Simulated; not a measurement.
# N_i (void) in SiC (F-43m), charge −1

Aim: the structure, spin and electronic states of N_i (void) in SiC (F-43m) with charge −1. The model is a cell of 54 host atoms with 1 N put in.

Calculated with an electronic-structure code; plane-wave PAW DFT, r2SCAN; relaxation and single points of a defect supercell at fixed charge in a uniform background.

### 1. The starting structure

The cell holds 55 atoms: 27 Si, 27 C and 1 N. Its edges and angles: a = 9.242 Å, b = 9.242 Å, c = 9.242 Å, α = 60.0°, β = 60.0°, γ = 60.0°. It derives from SiC (space group F-43m). Nearest the centre at fractional (0.250, 0.250, 0.917): N55 at 0.00 Å, Si25 at 1.89 Å, Si7 at 1.89 Å, Si19 at 1.89 Å, Si29 at 1.89 Å, C20 at 2.18 Å, C8 at 2.18 Å, C2 at 2.18 Å. The cell carries charge −1.

The host's dielectric constants go in as inputs: 7.06 for the electrons alone, 10.43 with the ions, computed on the host (DFPT, PBEsol, on the r2SCAN cell), and a cell off the functional's own equilibrium shifts the ionic part.

The cell's shortest repeat is 9.2 Å.

Spin is on, and the cell's moment is fixed at 2 μB.

### 2. Relaxing the atoms, r2SCAN

Random displacements of about 0.05 Å break the site symmetry at the start, so that the relaxation can reach a distorted minimum if there is one. Forces are taken on a 2×2×2 shifted mesh. The cell holds 1 electron more than the neutral one, with a uniform background that keeps it neutral on the whole. The moment is locked at 2 μB to get this spin state; other moments, where tried, are runs of their own.

Input file qm1_M2.relax/input.yaml:

```yaml
crystal:
  lattice:
    - [0.0, 6.53488873, 6.53488873]
    - [6.53488873, 0.0, 6.53488873]
    - [6.53488873, 6.53488873, 0.0]
  atoms:
    - { symbol: Si, position: [0.0, 0.0, 0.0] }
    - { symbol: C, position: [0.08333333, 0.08333333, 0.08333333] }
    - { symbol: Si, position: [0.0, 0.0, 0.33333333] }
    - { symbol: C, position: [0.08333333, 0.08333333, 0.41666667] }
    - { symbol: Si, position: [0.0, 0.0, 0.66666667] }
    - { symbol: C, position: [0.08333333, 0.08333333, 0.75] }
    - { symbol: Si, position: [0.0, 0.33333333, 0.0] }
    - { symbol: C, position: [0.08333333, 0.41666667, 0.08333333] }
    - { symbol: Si, position: [0.0, 0.33333333, 0.33333333] }
    - { symbol: C, position: [0.08333333, 0.41666667, 0.41666667] }
    - { symbol: Si, position: [0.0, 0.33333333, 0.66666667] }
    - { symbol: C, position: [0.08333333, 0.41666667, 0.75] }
    - { symbol: Si, position: [0.0, 0.66666667, 0.0] }
    - { symbol: C, position: [0.08333333, 0.75, 0.08333333] }
    - { symbol: Si, position: [0.0, 0.66666667, 0.33333333] }
    - { symbol: C, position: [0.08333333, 0.75, 0.41666667] }
    - { symbol: Si, position: [0.0, 0.66666667, 0.66666667] }
    - { symbol: C, position: [0.08333333, 0.75, 0.75] }
    - { symbol: Si, position: [0.33333333, 0.0, 0.0] }
    - { symbol: C, position: [0.41666667, 0.08333333, 0.08333333] }
    - { symbol: Si, position: [0.33333333, 0.0, 0.33333333] }
    - { symbol: C, position: [0.41666667, 0.08333333, 0.41666667] }
    - { symbol: Si, position: [0.33333333, 0.0, 0.66666667] }
    - { symbol: C, position: [0.41666667, 0.08333333, 0.75] }
    - { symbol: Si, position: [0.33333333, 0.33333333, 0.0] }
    - { symbol: C, position: [0.41666667, 0.41666667, 0.08333333] }
    - { symbol: Si, position: [0.33333333, 0.33333333, 0.33333333] }
    - { symbol: C, position: [0.41666667, 0.41666667, 0.41666667] }
    - { symbol: Si, position: [0.33333333, 0.33333333, 0.66666667] }
    - { symbol: C, position: [0.41666667, 0.41666667, 0.75] }
    - { symbol: Si, position: [0.33333333, 0.66666667, 0.0] }
    - { symbol: C, position: [0.41666667, 0.75, 0.08333333] }
    - { symbol: Si, position: [0.33333333, 0.66666667, 0.33333333] }
    - { symbol: C, position: [0.41666667, 0.75, 0.41666667] }
    - { symbol: Si, position: [0.33333333, 0.66666667, 0.66666667] }
    - { symbol: C, position: [0.41666667, 0.75, 0.75] }
    - { symbol: Si, position: [0.66666667, 0.0, 0.0] }
    - { symbol: C, position: [0.75, 0.08333333, 0.08333333] }
    - { symbol: Si, position: [0.66666667, 0.0, 0.33333333] }
    - { symbol: C, position: [0.75, 0.08333333, 0.41666667] }
    - { symbol: Si, position: [0.66666667, 0.0, 0.66666667] }
    - { symbol: C, position: [0.75, 0.08333333, 0.75] }
    - { symbol: Si, position: [0.66666667, 0.33333333, 0.0] }
    - { symbol: C, position: [0.75, 0.41666667, 0.08333333] }
    - { symbol: Si, position: [0.66666667, 0.33333333, 0.33333333] }
    - { symbol: C, position: [0.75, 0.41666667, 0.41666667] }
    - { symbol: Si, position: [0.66666667, 0.33333333, 0.66666667] }
    - { symbol: C, position: [0.75, 0.41666667, 0.75] }
    - { symbol: Si, position: [0.66666667, 0.66666667, 0.0] }
    - { symbol: C, position: [0.75, 0.75, 0.08333333] }
    - { symbol: Si, position: [0.66666667, 0.66666667, 0.33333333] }
    - { symbol: C, position: [0.75, 0.75, 0.41666667] }
    - { symbol: Si, position: [0.66666667, 0.66666667, 0.66666667] }
    - { symbol: C, position: [0.75, 0.75, 0.75] }
    - { symbol: "N", position: [0.25, 0.25, 0.916667] }
  host:
    repeats: [3, 3, 3]
    atoms:
      - { symbol: Si, position: [0.0, 0.0, 0.0] }
      - { symbol: C, position: [0.25, 0.25, 0.25] }
total_charge: -1
basis:
  ecutwfc: 500
  xc_grid: 2
hamiltonian:
  xc: r2scan
  pseudopotentials: { kind: paw, paw: { folder: soft_1 } }
kpoints:
  mp_grid: { grid: [2, 2, 2], shift: [0.5, 0.5, 0.5] }
magnetization:
  spin_polarized: true
  initial_magnetization: 2
  spin_locking: { lock_magnetization: hard }
scf:
  occupations: { method: fixed }
  max_iter: 60
output:
  forces: true
  charged_corrections:
    epsilon: 7.06
    static_epsilon: 10.43
    defect_position: [0.25, 0.25, 0.916667]
relax:
  f_tol: 0.02
  max_steps: 80
  random_displacement: { amplitude: 0.05, seed: 705 }
checkpoint:
  write: "../qm1_M2.relax.run"
  compress: false
  write_wavefunctions: true
  write_every: 100000
```

Started as:

```console
$ dft run input.yaml --threads 4 --pin off --max-ram 7536MiB --backend cpu --events-out ev --progress --plain --runs-dir out
```

Numbers of over 12 decimals in the logs are rounded to 6 here.

Log:

```text
[... repeated set-up lines and file paths are left out, and long positions are rounded to six places ...]
Warning: This run holds its total moment fixed (magnetization.spin_locking.lock_magnetization: hard) and mixes its density by anderson or broyden (scf.mixing.algorithm, typed or taken by auto). [...]
Engine: dft, aarch64-unknown-linux-gnu
Pseudopotentials: kind: paw
Pseudopotential: Si, paw, valence charge 4, recommended cutoff 500 eV (meta_gga), soft_1/Si.paw
Pseudopotential: C, paw, valence charge 4, recommended cutoff 500 eV (meta_gga), soft_1/C.paw
Pseudopotential: N, paw, valence charge 5, recommended cutoff 500 eV (meta_gga), soft_1/N.paw
Functional definition: r2SCAN
  parameter k0 = 0.174
  parameter k1 = 0.065
  parameter a1 = 4.9479
  exchange = r2scan_x(k0 = k0, k1 = k1, a1 = a1)
  correlation = r2scan_c
Crystal: 55 atoms, lattice volume = 558.142 Å³
Basis set: ecut = 500 eV, 14163 PW (Γ), exchange–correlation on 144×144×144 points (8 copies of the dense FFT grid, shifted against one another)
Bands: 167, of which v1, the nominal top of the filled ones, is band 111 counted from 1 (110 counted from 0)
Symmetry: 1 space group operations
k-points: 4 of 8 (time reversal used)
Non-local potential: Si, projectors of the file, l = 0: 2, l = 1: 2, l = 2: 1
Non-local potential: C, projectors of the file, l = 0: 2, l = 1: 2, l = 2: 1
Non-local potential: N, projectors of the file, l = 0: 2, l = 1: 2, l = 2: 1
PAW form: soft (Blöchl's): semilocal exchange-correlation on the pseudo side does not see the compensation charge
PAW frozen core: Si, regenerated for the run's functional (the file was generated under x = pbe(κ = 0.804, μ = 0.219515), c = pbe(β = 0.066725))
PAW frozen core: C, regenerated for the run's functional (the file was generated under x = pbe(κ = 0.804, μ = 0.219515), c = pbe(β = 0.066725))
PAW frozen core: N, regenerated for the run's functional (the file was generated under x = pbe(κ = 0.804, μ = 0.219515), c = pbe(β = 0.066725))
PAW one-centre angular grid: Si, 302 points (default); XC on 160 Gauss nodes
PAW one-centre angular grid: C, 302 points (default); XC on 219 of its mesh's 2255 points in the sphere
PAW one-centre angular grid: N, 302 points (default); XC on 160 Gauss nodes
Initial density: superposition of atomic densities (chi_scale 0.1, normalization cell, long waves kept (reshape's long-wave potential 0.25 eV rms))
Starting moments: Σ|m| = 2 μB on 55 of 55 sites
Initial wavefunctions: pseudopotential atomic-orbital guess
Functional: x = r2scan, c = r2scan; τ floored in thin density (d = 2e-4 eV/Å³)
SCF iter   1: F=—  HF=-24464.598166 eV  |F-HF|=—  |Δ(HF+E_count)|=         —  Δρ=7.27e-2 (↑7.21e-2 ↓7.27e-2)  dr2=1.41e2  dr2_τ=3.86e0  dr2_m=5.62e-1  M=2.000 μB ∫|m|=2.001 μB  β_m=1.20  ethr=3.10e-3  ⟨swp⟩=5.0  Hψ=4680  notcnv=0  defer=416
preconditioner: auto → Resta (q_TF=auto, 2.340 Å⁻¹)  ε∞=3.9  [insulator: Δε(μ)=0.141 eV  Ē_g=13.661 eV  n_scr=112 (ndim 8)  ℏωp=23.4 eV  f_vac=0.000  ε∞_Penn≈3.9]
spin=Collinear: Resta preconditioning applied to the charge; magnetization (m = ρ↑ − ρ↓) channel mixes plain (no charge-response kernel on spin).
SCF iter   2: F=—  HF=-24437.670658 eV  |F-HF|=—  |Δ(HF+E_count)|=    2.69e1  Δρ=4.23e-2 (↑4.23e-2 ↓4.22e-2)  dr2=4.71e1  dr2_τ=1.94e-1  dr2_m=2.56e-2  M=2.000 μB ∫|m|=2.138 μB  β_m=1.20  ethr=3.10e-3  ⟨swp⟩=3.0  Hψ=2353  notcnv=0  defer=426  κ⁻¹=1.0e0(r=1)
SCF iter   3: F=—  HF=-24428.895046 eV  |F-HF|=—  |Δ(HF+E_count)|=    8.78e0  Δρ=1.61e-2 (↑1.61e-2 ↓1.61e-2)  dr2=4.02e0  dr2_τ=2.29e-2  dr2_m=1.68e-2  M=2.000 μB ∫|m|=2.262 μB  β_m=1.20  ethr=3.10e-3  ⟨swp⟩=3.0  Hψ=2129  notcnv=0  defer=425  κ⁻¹=6.7e-2(r=2)
SCF iter   4: F=—  HF=-24429.384873 eV  |F-HF|=—  |Δ(HF+E_count)|=   4.90e-1  Δρ=1.05e-2 (↑1.05e-2 ↓1.05e-2)  dr2=1.39e0  dr2_τ=7.84e-3  dr2_m=1.75e-3  M=2.000 μB ∫|m|=2.217 μB  β_m=1.20  ethr=1.81e-3  ⟨swp⟩=2.6  Hψ=2171  notcnv=0  defer=431  κ⁻¹=4.1e-3(r=3)
SCF iter   5: F=—  HF=-24429.622158 eV  |F-HF|=—  |Δ(HF+E_count)|=   2.37e-1  Δρ=2.59e-3 (↑2.01e-3 ↓2.59e-3)  dr2=6.51e-2  dr2_τ=9.35e-4  dr2_m=3.02e-3  M=2.000 μB ∫|m|=2.178 μB  β_m=1.20  ethr=6.24e-4  ⟨swp⟩=2.1  Hψ=1846  notcnv=0  defer=429  κ⁻¹=3.9e-4(r=4)
SCF iter   6: F=—  HF=-24429.635996 eV  |F-HF|=—  |Δ(HF+E_count)|=   1.38e-2  Δρ=1.30e-3 (↑1.24e-3 ↓1.30e-3)  dr2=1.74e-2  dr2_τ=1.65e-4  dr2_m=2.52e-4  M=2.000 μB ∫|m|=2.195 μB  β_m=1.20  ethr=2.93e-5  ⟨swp⟩=2.4  Hψ=1902  notcnv=0  defer=432  κ⁻¹=2.6e-4(r=5)
SCF iter   7: F=—  HF=-24429.641348 eV  |F-HF|=—  |Δ(HF+E_count)|=   5.35e-3  Δρ=7.81e-4 (↑7.35e-4 ↓7.81e-4)  dr2=5.99e-3  dr2_τ=4.15e-5  dr2_m=7.81e-5  M=2.000 μB ∫|m|=2.199 μB  β_m=1.20  ethr=7.83e-6  ⟨swp⟩=2.4  Hψ=2017  notcnv=0  defer=432  κ⁻¹=2.3e-5(r=6)
SCF iter   8: F=—  HF=-24429.642879 eV  |F-HF|=—  |Δ(HF+E_count)|=   1.53e-3  Δρ=3.25e-4 (↑2.92e-4 ↓3.25e-4)  dr2=9.95e-4  dr2_τ=1.15e-5  dr2_m=1.54e-5  M=2.000 μB ∫|m|=2.196 μB  β_m=1.20  ethr=2.70e-6  ⟨swp⟩=2.4  Hψ=2046  notcnv=0  defer=432  κ⁻¹=7.4e-6(r=7)
SCF iter   9: F=—  HF=-24429.643253 eV  |F-HF|=—  |Δ(HF+E_count)|=   3.74e-4  Δρ=1.58e-4 (↑1.58e-4 ↓1.47e-4)  dr2=2.52e-4  dr2_τ=2.05e-6  dr2_m=6.73e-6  M=2.000 μB ∫|m|=2.197 μB  β_m=1.20  ethr=4.48e-7  ⟨swp⟩=2.0  Hψ=1833  notcnv=0  defer=432  κ⁻¹=2.9e-6(r=8)
SCF iter  10: F=—  HF=-24429.643400 eV  |F-HF|=—  |Δ(HF+E_count)|=   1.46e-4  Δρ=6.23e-5 (↑5.68e-5 ↓6.23e-5)  dr2=4.51e-5  dr2_τ=4.58e-7  dr2_m=3.23e-6  M=2.000 μB ∫|m|=2.196 μB  β_m=1.20  ethr=1.13e-7  ⟨swp⟩=2.0  Hψ=1826  notcnv=0  defer=432  κ⁻¹=7.3e-7(r=8)
SCF iter  11: F=—  HF=-24429.643419 eV  |F-HF|=—  |Δ(HF+E_count)|=   1.91e-5  Δρ=3.79e-5 (↑2.36e-5 ↓3.79e-5)  dr2=1.64e-5  dr2_τ=9.76e-8  dr2_m=9.85e-7  M=2.000 μB ∫|m|=2.196 μB  β_m=1.20  ethr=4.50e-9  ⟨swp⟩=5.0  Hψ=3824  notcnv=0  κ⁻¹=3.7e-6(r=8)
SCF iter  12: F=-24429.643420 eV  HF=-24429.643421 eV  |F-HF|=6.37e-7  |Δ(HF+E_count)|=   2.03e-6  Δρ=1.74e-5 (↑1.39e-5 ↓1.74e-5)  dr2=3.48e-6  dr2_τ=2.07e-8  dr2_m=9.12e-8  M=2.000 μB ∫|m|=2.196 μB  ethr=4.50e-9  ⟨swp⟩=4.4  Hψ=3799  notcnv=0
SCF 1 converged in 12 iterations: F = -24429.643420 eV  dr2 = 3.48e-6
  greatest PAW one-centre occupation: 0.867 electrons in one spin orbital (limit 2), on the N atom at site 54 (counted from 0), in its partial waves of l = 0
relax step   1: F+E_penalty+E_count = -24429.64342016 eV  Δ(F+E_penalty+E_count) = +0.000e0 eV  max|allowed force component| = 3.742e0 eV/Å  Δτ_max = 0.0000 Å  (12 SCF iters, dr2 threshold 1.00e-5 eV, accepted)
[... the SCF cycles and remarks between the steps are left out from here to the last step ...]
[...]
SCF iter   3: F=—  HF=-24432.695453 eV  |F-HF|=—  |Δ(HF+E_count)|=   1.95e-4  Δρ=2.56e-4 (↑2.44e-4 ↓2.56e-4)  dr2=8.77e-4  dr2_τ=3.10e-6  dr2_m=2.75e-6  M=2.000 μB ∫|m|=2.217 μB  β_m=1.20  ethr=1.10e-6  ⟨swp⟩=2.0  Hψ=1838  notcnv=0  defer=431  κ⁻¹=9.0e-2(r=2)
SCF iter   4: F=—  HF=-24432.695426 eV  |F-HF|=—  |Δ(HF+E_count)|=   2.68e-5  Δρ=1.11e-4 (↑1.11e-4 ↓9.93e-5)  dr2=1.24e-4  dr2_τ=8.00e-7  dr2_m=2.31e-6  M=2.000 μB ∫|m|=2.217 μB  β_m=1.20  ethr=3.95e-7  ⟨swp⟩=2.0  Hψ=1838  notcnv=0  defer=404  κ⁻¹=1.1e-2(r=3)
SCF iter   5: F=—  HF=-24432.695456 eV  |F-HF|=—  |Δ(HF+E_count)|=   3.07e-5  Δρ=4.61e-5 (↑4.46e-5 ↓4.61e-5)  dr2=2.32e-5  dr2_τ=1.88e-7  dr2_m=3.40e-7  M=2.000 μB ∫|m|=2.217 μB  β_m=1.20  ethr=5.58e-8  ⟨swp⟩=2.0  Hψ=1830  notcnv=0  defer=394  κ⁻¹=4.2e-3(r=4)
SCF iter   6: F=—  HF=-24432.695233 eV  |F-HF|=—  |Δ(HF+E_count)|=   2.24e-4  Δρ=2.00e-5 (↑1.53e-5 ↓2.00e-5)  dr2=2.65e-6  dr2_τ=3.51e-8  dr2_m=2.07e-7  M=2.000 μB ∫|m|=2.217 μB  β_m=1.20  ethr=1.04e-8  ⟨swp⟩=2.0  Hψ=1830  notcnv=0  defer=394  κ⁻¹=3.4e-4(r=5)
SCF iter   7: F=—  HF=-24432.695234 eV  |F-HF|=—  |Δ(HF+E_count)|=   1.35e-6  Δρ=1.05e-5 (↑1.05e-5 ↓1.05e-5)  dr2=1.14e-6  dr2_τ=9.47e-9  dr2_m=2.12e-9  M=2.000 μB ∫|m|=2.217 μB  β_m=1.20  ethr=1.20e-9  ⟨swp⟩=2.0  Hψ=1830  notcnv=0  defer=394  κ⁻¹=6.0e-5(r=6)
SCF iter   8: F=—  HF=-24432.695235 eV  |F-HF|=—  |Δ(HF+E_count)|=   2.87e-7  Δρ=3.14e-6 (↑2.98e-6 ↓3.14e-6)  dr2=9.98e-8  dr2_τ=1.87e-9  dr2_m=7.11e-9  M=2.000 μB ∫|m|=2.217 μB  β_m=1.20  ethr=4.50e-11  ⟨swp⟩=3.0  Hψ=4741  notcnv=0  κ⁻¹=1.4e-5(r=7)
SCF iter   9: F=-24432.695235 eV  HF=-24432.695235 eV  |F-HF|=1.10e-8  |Δ(HF+E_count)|=   6.21e-8  Δρ=1.34e-6 (↑1.15e-6 ↓1.34e-6)  dr2=1.97e-8  dr2_τ=1.89e-10  dr2_m=6.24e-10  M=2.000 μB ∫|m|=2.217 μB  ethr=4.49e-11  ⟨swp⟩=4.0  Hψ=3792  notcnv=0
SCF 15 converged in 9 iterations: F = -24432.695235 eV  dr2 = 1.97e-8
relax step  15: F+E_penalty+E_count = -24432.69523465 eV  Δ(F+E_penalty+E_count) = -6.205e-4 eV  max|allowed force component| = 1.665e-2 eV/Å  Δτ_max = 0.0229 Å  (9 SCF iters, accepted)
NSCF: frozen V_eff on 4 k-points
the band table was solved once a step of the walk had ended and its energy, with any forces and stress, was formed, with the checks that follow a solve (7832 applications of the Hamiltonian). They found nothing against the state; [...]
iter 1 solved again at ethr=8.89e-12 eV; its pass at ethr=3.10e-3 eV (dr2=1.97e-8 eV) is discarded
SCF iter   1: F=—  HF=-24432.695235 eV  |F-HF|=—  |Δ(HF+E_count)|=         —  Δρ=1.34e-6 (↑1.15e-6 ↓1.34e-6)  dr2=1.97e-8  dr2_τ=1.89e-10  dr2_m=6.25e-10  M=2.000 μB ∫|m|=2.217 μB  β_m=1.20  ethr=8.89e-12  ⟨swp⟩=1.0  Hψ=3736  notcnv=0
SCF iter   2: F=-24432.695235 eV  HF=-24432.695235 eV  |F-HF|=6.04e-9  |Δ(HF+E_count)|=   7.07e-9  Δρ=9.47e-7 (↑8.79e-7 ↓9.47e-7)  dr2=1.16e-8  dr2_τ=6.98e-11  dr2_m=4.81e-11  M=2.000 μB ∫|m|=2.217 μB  ethr=8.89e-12  ⟨swp⟩=3.0  Hψ=2967  notcnv=0
SCF 16 converged in 2 iterations: F = -24432.695235 eV  dr2 = 1.16e-8
NSCF: frozen V_eff on 4 k-points
the band table was solved once a step of the walk had ended and its energy, with any forces and stress, was formed, with the checks that follow a solve (4926 applications of the Hamiltonian). They found nothing against the state; [...]
SCF converged after 2 iterations
Stability not checked: this state was not tested for a lower state beside it, because the mixer in use, unlike msr1, does not test its closes by its own steps (another_mixer; see scf.mixing.algorithm and scf.lower_state_search)
Magnetization: 2.0000 μB (112.0000 up, 110.0000 down)
Absolute magnetization: 2.2203 μB (∫|ρ↑−ρ↓|, with the PAW one-centre terms)
Spin contamination: 0.0119 ħ² per cell (⟨S²⟩ above its minimum at these occupations)
Per-site moments (μB) at R_I (Å): [(0.000866551, 0.748372), (0.00539898, 0.748372), (0.000725531, 0.748487), [... 52 left out ...]
Free energy (F): -24432.695235 eV
Harris-Foulkes:  -24432.695235 eV  (|F-HF|=6.04e-9)
Internal energy: -24432.695235 eV  (E = F + TS)
E sigma→0 (E₀):  -24432.695235 eV
Fermi energy:    10.061240 (↑ 10.061240, ↓ 9.995804) eV
--- Per-component energies (eV) ---
  E_band       = 731.471768
  E_kinetic    = 3779.410731
  E_local      = -2838.725265  (includes V_loc(G=0)·N_el)
  E_nonlocal   = 1229.423310
  E_hartree    = 985.666056
  E_xc         = -2813.737189
  E_vxc        = -3287.594802  (∫ρ·V_xc dr)
  E_paw        = -16869.848422  (= ΣΔE_a)
  E_vpaw       = -276.718670  (= ΣTr[D̂ρ^β])
  E_aug_tail   = 0.000423  (compensation charges beyond the density's cutoff)
  E_vtau       = 154.343859  (kinetic-family band-sum trace: ∫τ·v_τ [+ j·A + Jᵃ·Aᵃ] dr)
  E_ewald      = -7902.122726
  E_core_change = -2.762153  (= ΣΔE_core)
  E_smearing   = -0.000000  (= −TS)
  E_closure    = -0.000000  (closes the sum)
  E_deformation_potential = -18.274623  (in the stress; not in F)
  Σ components = -24432.695235   (vs F -24432.695235, Δ=0.00e0)
--- Forces (eV/Å), atoms counted from 1 ---
  atom   1  Si    -0.00097355    -0.00335164    -0.00431004
  atom   2  C     -0.00370049    -0.00353594     0.01094801
  [... 4 atoms left out ...]
  atom   7  Si     0.00397447    -0.00532004    -0.00329693
  atom   8  C      0.00233129    -0.00146000     0.00176886
  [... 10 atoms left out ...]
  atom  19  Si    -0.00764541     0.00600967     0.00066215
  atom  20  C     -0.00093328     0.01070352     0.00029379
  [... 3 atoms left out ...]
  atom  24  C     -0.00175152    -0.00114799    -0.00443845
  atom  25  Si     0.01002200     0.01412569     0.00445570
  [... 3 atoms left out ...]
  atom  29  Si    -0.00536922    -0.00066401    -0.00072947
  atom  30  C      0.00157411    -0.00325506    -0.00854685
  [... 24 atoms left out ...]
  atom  55  N     -0.00063569     0.00690096     0.00253576
  max |Σ_I F_I| component: 5.49e-3 eV/Å
--- Charged-cell corrections in eV (Makov–Payne, q = -1.000 e, ε = 10.430) ---
  F (periodic)     = -24432.695235  (uncorrected; the corrections below are reported, never added to it)
  E_corr1          = +0.242156  (monopole, q²α_M/2εL)
  F Makov-Payne    = -24432.453078  (F + E_corr1; no measured alignment; for a localised charge, not one spread in a band: unchecked)
  no potential alignment in this run, which stands beside a crystal: run the host's input off dft write-host-input, and read the two finished runs by dft place-levels (neither reads a slab, a wire or a sheet, whose cell leaves a vacuum)
--- Band table (eV; the first three rows and the last of 8) ---
  k-point 0 ↑: bands = ["-8.9656", "-6.4098", "-5.4215", "-4.8778", [... 159 left out ...] "18.4008", "18.6581", "18.6847", "18.7526"]
  k-point 1 ↑: bands = ["-8.9598", "-6.1541", "-5.7628", "-5.4127", [... 159 left out ...] "18.2269", "18.2970", "18.3670", "18.4809"]
  [... further k-points left out ...]
--- Relaxed structure (15 steps of the walk, 13 accepted, 0 SCFs on fresh bases) ---
  F+E_penalty+E_count = -24432.69523465 eV   max|allowed force component| = 1.665e-2 eV/Å
  atoms:
    - { symbol: Si, position: [-0.004313, -0.005231, 0.003704] }
    - { symbol: C, position: [0.068256, 0.067404, 0.098418] }
    [... 4 atoms left out ...]
    - { symbol: Si, position: [0.006593, 0.321876, 0.002095] }
    - { symbol: C, position: [0.077082, 0.422533, 0.089803] }
    [... 10 atoms left out ...]
    - { symbol: Si, position: [0.322695, 0.005978, 0.001957] }
    - { symbol: C, position: [0.423311, 0.076368, 0.089645] }
    [... 3 atoms left out ...]
    - { symbol: C, position: [0.423012, 0.076903, 0.743699] }
    - { symbol: Si, position: [0.336014, 0.335189, -0.011011] }
    [... 3 atoms left out ...]
    - { symbol: Si, position: [0.335632, 0.334730, 0.673295] }
    - { symbol: C, position: [0.432305, 0.431297, 0.734442] }
    [... 24 atoms left out ...]
    - { symbol: N, position: [0.249818, 0.249674, 0.918745] }
```

Run time: 13 min. Hardware: 4 threads of Arm Neoverse V1, shared host; peak memory 3.3 GiB; 51 min of CPU time.

Relaxation path:

| step | energy less that of the first step (eV) | largest force component (eV/Å) |
| --- | --- | --- |
| 1 | 0.0000 | 3.7425 |
| 2 | -2.2925 | 1.8634 |
| 3 | -2.5605 | 1.6422 |
| 4 | -2.9043 | 0.5120 |
| 5 | -2.9157 | 1.1518 |
| 6 | -3.0290 | 0.3160 |
| 7 | -3.0433 | 0.2187 |
| 8 | -3.0494 | 0.1021 |
| 9 | -3.0502 | 0.0683 |
| 10 | -3.0055 | 0.5307 |
| 11 | -3.0505 | 0.0577 |
| 12 | -3.0510 | 0.0323 |
| 13 | -3.0507 | 0.0592 |
| 14 | -3.0512 | 0.0326 |
| 15 | -3.0518 | 0.0167 |

Relaxation steps 10, 13 were tried and not accepted.

The atoms that moved most (Å, from the sites as typed, ahead of the random displacement, the mean shift of all atoms taken out):

| atom | dx | dy | dz | length |
| --- | --- | --- | --- | --- |
| C2 | -0.001 | -0.001 | -0.201 | 0.201 |
| C30 | -0.002 | -0.001 | 0.200 | 0.200 |
| Si19 | 0.056 | -0.058 | -0.028 | 0.086 |
| C8 | 0.085 | 0.000 | 0.000 | 0.085 |
| Si25 | -0.055 | -0.056 | 0.032 | 0.085 |
| Si7 | -0.057 | 0.055 | -0.030 | 0.085 |
| Si29 | 0.057 | 0.057 | 0.026 | 0.085 |
| C20 | 0.000 | 0.083 | 0.000 | 0.083 |

The largest force component ends at 0.0167 eV/Å, within the tolerance of 0.02 eV/Å. The energy fell by 3.05 eV, counted from the randomly displaced start.

Neighbours of N55 at the end:

| atom | distance (Å) |
| --- | --- |
| Si25 | 1.828 |
| Si7 | 1.837 |
| Si19 | 1.840 |
| Si29 | 1.853 |
| C8 | 2.247 |
| C20 | 2.251 |
| C12 | 2.268 |
| C24 | 2.273 |

(Part 1 of 2 ends here.)

[Logs are printed without paths, hosts, clocks, repeated set-up lines and the standing remarks that a program may print on its own settings, such as how far it seeks lower states.]

[Hosts, paths, dates, database ids (printed as entryN), source tags and the programs' standing remarks are cut or masked in the printed files.]

[A defect's name tells the site on which it was built; relaxed atoms can leave that site.]

[For some hosts the program warned that the k-mesh of the response run may be too coarse for force constants and the static dielectric constant; such warnings are not shown here.]
